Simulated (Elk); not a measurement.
# Absorbed share of near-ultraviolet light in a 30 nm anatase TiO₂ film, by ray optics and by interference

Anatase is used as an ultraviolet-driven photocatalyst, often as a thin coating, and only absorbed light can drive it. I want to know how much a 30 nm film takes up at a photon energy above its computed direct edge, and whether I may follow the light as rays. The same optical constants put through the exact wave solution will tell me.

The field lies in the xy plane of the tetragonal crystal, so one dielectric function suffices. Light comes from air, and I take the substrate as infinitely thick, which leaves out its far face.

| quantity | symbol | value | unit | origin |
| --- | --- | --- | --- | --- |
| origin of the cell | cell | measured (diffraction) | – | structure |
| k-point mesh of the calculation | k | 7×7×7 | – | setting of the run |
| Lorentzian broadening of the spectrum | η | 0.1 | eV | setting of the run |
| least direct gap | E_g^dir | 2.412 | eV | computed [1] |
| photon energy | E | 3.422 | eV | chosen condition |
| ε₁ at that energy | ε_1 | 10.78 | – | computed [2] |
| ε₂ at that energy | ε_2 | 5.144 | – | computed [2] |
| film thickness | d | 30 | nm | chosen condition |
| refractive index of the substrate | n_s | 1.76 | – | chosen condition |

[1] Computed: Elk 11.2.3, DFT, PBEsol, all-electron APW+lo, Dirac cores, scalar-relativistic bands, ground state.

[2] Computed: Elk 11.2.3, DFT, PBEsol, all-electron APW+lo, Dirac cores, scalar-relativistic bands, independent-particle optical response without local fields.

Constants: hc = 1239.8 eV nm.

The cell was measured by diffraction; starting structures of one or more of the runs came from the Crystallography Open Database. The edge and both parts of ε are computed values.

## The wave inside the crystal

For a field F(z)e^(−iωt) in a uniform, non-magnetic medium with linear response, Maxwell's equations give

d²F/dz² + (ω/c)² ε F = 0, so F = F₀ exp(iNωz/c) with N² = ε.

Writing N = n + iκ and separating the parts gives n² − κ² = ε₁ and 2nκ = ε₂. Since also n² + κ² = |ε|,

n = √((|ε| + ε₁)/2), κ = ε₂/(2n).

The intensity goes as |F|². With ω/c = 2π/λ it decays as e^(−αz), where α = 4πκ/λ. The numbers are

λ = hc/E = 1239.8 eV nm / 3.422 eV = 362.3 nm

|ε| = √(10.78² + 5.144²) = 11.94

n = √((11.94 + 10.78)/2) = 3.370

κ = 5.144/(2 × 3.370) = 0.7632

α = 4π × 0.7632/(362.3 nm) × 10⁷ nm/cm = 2.65×10⁵ cm⁻¹

The absorption depth 1/α is about 38 nm, a little more than the film thickness. One pass transmits

τ = e^(−αd) = exp(−2.65×10⁵ cm⁻¹ × 30×10⁻⁷ cm) = 0.452

## The two faces

At a face between media 1 and 2 the tangential electric and magnetic fields are continuous, and the magnetic field of a wave is proportional to ±N times its electric field. Hence

1 + r = t, N₁(1 − r) = N₂t, so r = (N₁ − N₂)/(N₁ + N₂).

With R = |r|², the front and back faces give

R₁ = [(3.370 − 1)² + 0.7632²]/[(3.370 + 1)² + 0.7632²] = 6.199/19.68 = 0.315

R₂ = [(3.370 − 1.760)² + 0.7632²]/[(3.370 + 1.760)² + 0.7632²] = 3.175/26.90 = 0.118

## Adding intensities

Here I drop all phase relations between successive passes. I also assume that whatever is not reflected at a face crosses it, which is not exact inside an absorber.

A share 1 − R₁ enters. The downward pass absorbs 1 − τ of it, and the upward pass absorbs R₂τ(1 − τ). Each further round trip repeats this with the factor R₁R₂τ²:

A = (1 − R₁)(1 − τ)(1 + R₂τ) Σₘ (R₁R₂τ²)ᵐ = (1 − R₁)(1 − τ)(1 + R₂τ)/(1 − R₁R₂τ²)

For an opaque film, τ → 0, this becomes 1 − R₁, as it should. The first pass alone gives

A₁ = (1 − 0.315)(1 − 0.452) = 0.375

and all passes give

A = 0.3954/0.9924 = 0.398

## Adding amplitudes

The film's optical thickness in half wavelengths is

2nd/λ = 2 × 3.370 × 30 nm / 362.3 nm = 0.558

This is close to one half, so the film is nearly a quarter-wave layer and I have no good reason to drop the phases.

Let r₁ and r₂ be the amplitudes for downward light at the two faces, and p = exp(4πiNd/λ) the factor for a round trip. From inside, the front face reflects −r₁, and the two crossings of it contribute (1 + r₁)(1 − r₁). The sum is again geometric:

r = r₁ + (1 − r₁²)r₂p Σₘ (−r₁r₂p)ᵐ = (r₁ + r₂p)/(1 + r₁r₂p)

This is Airy's formula. The transmitted amplitude is t₁t₂√p/(1 + r₁r₂p), and its squared modulus times n_s is the transmitted share T. To evaluate p by hand, I use its modulus τ and its phase 2π × 0.558 radians.

amplitudes for the coherent sum: r = (r₁ + r₂p)/(1 + r₁r₂p), with R = ∣r∣², T = n_s∣t₁t₂∣²∣p∣/∣1 + r₁r₂p∣², t₁ = 1 + r₁, t₂ = 1 + r₂ (from n, κ, d and λ above):

| quantity | real part | imaginary part |
| --- | --- | --- |
| r₁ = (1 − N)/(1 + N) | −0.556 | −0.0776 |
| r₂ = (N − n_s)/(N + n_s) | 0.329 | 0.0999 |
| p = exp(4πiNd/λ) | −0.422 | −0.161 |
| R and T of the film | 0.434 | 0.254 |

The absorbed share is what remains:

1 − R − T = 1 − 0.434 − 0.254 = 0.312

## The coating

For a lossless layer on a thick crystal I use Airy's formula again, with face amplitudes (1 − n_c)/(1 + n_c) and (n_c − N)/(n_c + N). At thickness λ/4n_c the round-trip factor is −1, and the expression reduces to

r = (N − n_c²)/(N + n_c²).

It vanishes for n_c² = N. A lossless layer has a real index, so I neglect κ beside n:

n_c = √3.370 = 1.84

d_c = 362.3 nm/(4 × 1.84) = 49.2 nm

The neglected κ leaves a reflectivity near (κ/2n)², about one per cent. On the 30 nm film the wave returning from the back face also remains. The two leftover amplitudes are roughly κ/2n ≈ 0.11 and τ√R₂ ≈ 0.16. Even if they add in phase, the coated film would reflect less than a tenth, but not zero. Full cancellation would need a coating designed for the whole stack.

## Rays against waves

| step | symbol | value | unit |
| --- | --- | --- | --- |
| wavelength | λ | 362.3 | nm |
| modulus of ε | ∣ε∣ | 11.94 | – |
| refractive index | n | 3.370 | – |
| extinction coefficient | κ | 0.7632 | – |
| absorption coefficient | α | 2.65×10⁵ | 1/cm |
| transmission of one pass | τ | 0.452 | – |
| reflectivity of the front face | R_1 | 0.315 | – |
| reflectivity of the back face | R_2 | 0.118 | – |
| absorbed share, single pass | A_1 | 0.375 | – |
| absorbed share, all passes added as intensities | A | 0.398 | – |
| index of the ideal coating | n_c | 1.84 | – |
| its thickness | d_c | 49.2 | nm |
| optical thickness of the film in half wavelengths | 2nd/λ | 0.558 | – |

| quantity | model | reference value | unit | model less reference |
| --- | --- | --- | --- | --- |
| absorbed share, all passes | 0.398 | 0.312 (a) | – | +0.0860 (+28 %) |
| absorbed share, single pass | 0.375 | 0.312 (a) | – | +0.0630 (+20 %) |
| front-face reflectivity, against the reflectance of the whole film | 0.315 | 0.434 (a) | – | −0.119 (−27 %) |

(a) Exact coherent solution for the same film (Airy's formula with the complex index).

The reference is exact for a smooth film with these constants. It tests the ray treatment, not the constants.

With these constants the film absorbs 0.312 of the incident light. Ray optics puts this share 0.0860 too high, an excess of more than a quarter, so I may not follow the light as rays here. Most of the excess is interference. The real parts of r₁ and r₂p are both negative, so the reflections from the two faces reinforce each other and less light enters the film. The film reflects 0.434, against 0.315 for its front face alone; the ray sum's own returning light would add only about 0.01 to the latter.

A smaller part comes from the energy bookkeeping at the back face. The Fresnel amplitudes give a transmitted flux larger than 1 − R₂ by the factor |N|²/n² = 1 + (κ/n)², about 1.05. Rays therefore transmit too little and absorb too much, by roughly 0.01 of the incident light. That leaves about 0.07 for interference.

The single-pass value lies nearer the reference only because it omits the later passes, which partly offsets the neglected interference.

## What a real film would do

The photon lies 1.010 eV above the computed direct edge. Semilocal functionals commonly place oxide gaps too low by roughly 1 eV, so in real anatase this photon may sit at or below the direct edge. Anatase has an indirect gap, and absorption there would rest on phonon-assisted transitions, which the calculation omits, and on the tail of the excitonic edge. I therefore expect the real absorption depth to be longer and the absorbed share smaller. The size of the interference correction would change too, since it depends on n and κ.

## Where the formulas hold

- **Thick films:** the interference term in the reflectance is at most about 0.3τ with these constants. At three absorption depths, roughly 110 nm, it is down to about 0.01, and the ray sum is adequate.
- **Uneven films or broadband light:** intensities may be added if nd varies by half a wavelength or more across the lit area, which takes the phase through a full turn, or if the round-trip path 2nd exceeds the coherence length.
- **Smooth films thinner than a wavelength:** Airy's formula takes over, even under broadband light. At a few nanometres, surfaces and confinement also begin to alter ε itself.
- **Temperature and doping:** both sums keep their form, but ε must be that of the actual sample. Warming shifts and broadens the edge and strengthens phonon-assisted absorption; doping adds defect and free-carrier absorption.
- **Strong absorption:** when κ is no longer small beside n, the ray bookkeeping and the √n coating rule fail, while the complex amplitudes remain valid.

Wall times in the study that this comes from, which may hold more runs than are used here (Elk, PBEsol, LAPW, TiO2, 6 atoms), all on 4 threads of Arm Neoverse V2, shared host:

| run | k-mesh | runs | wall time |
| --- | --- | --- | --- |
| SCF | 7×7×7 | 4 | 26 to 62 s each |
| SCF | 10×10×10 | 2 | 89 s to 1.9 min each |
| independent-particle spectrum | 7×7×7 | 1 | 3.8 s |

Each time is that of one step. Some steps read the files of earlier runs, which need not all be listed here.
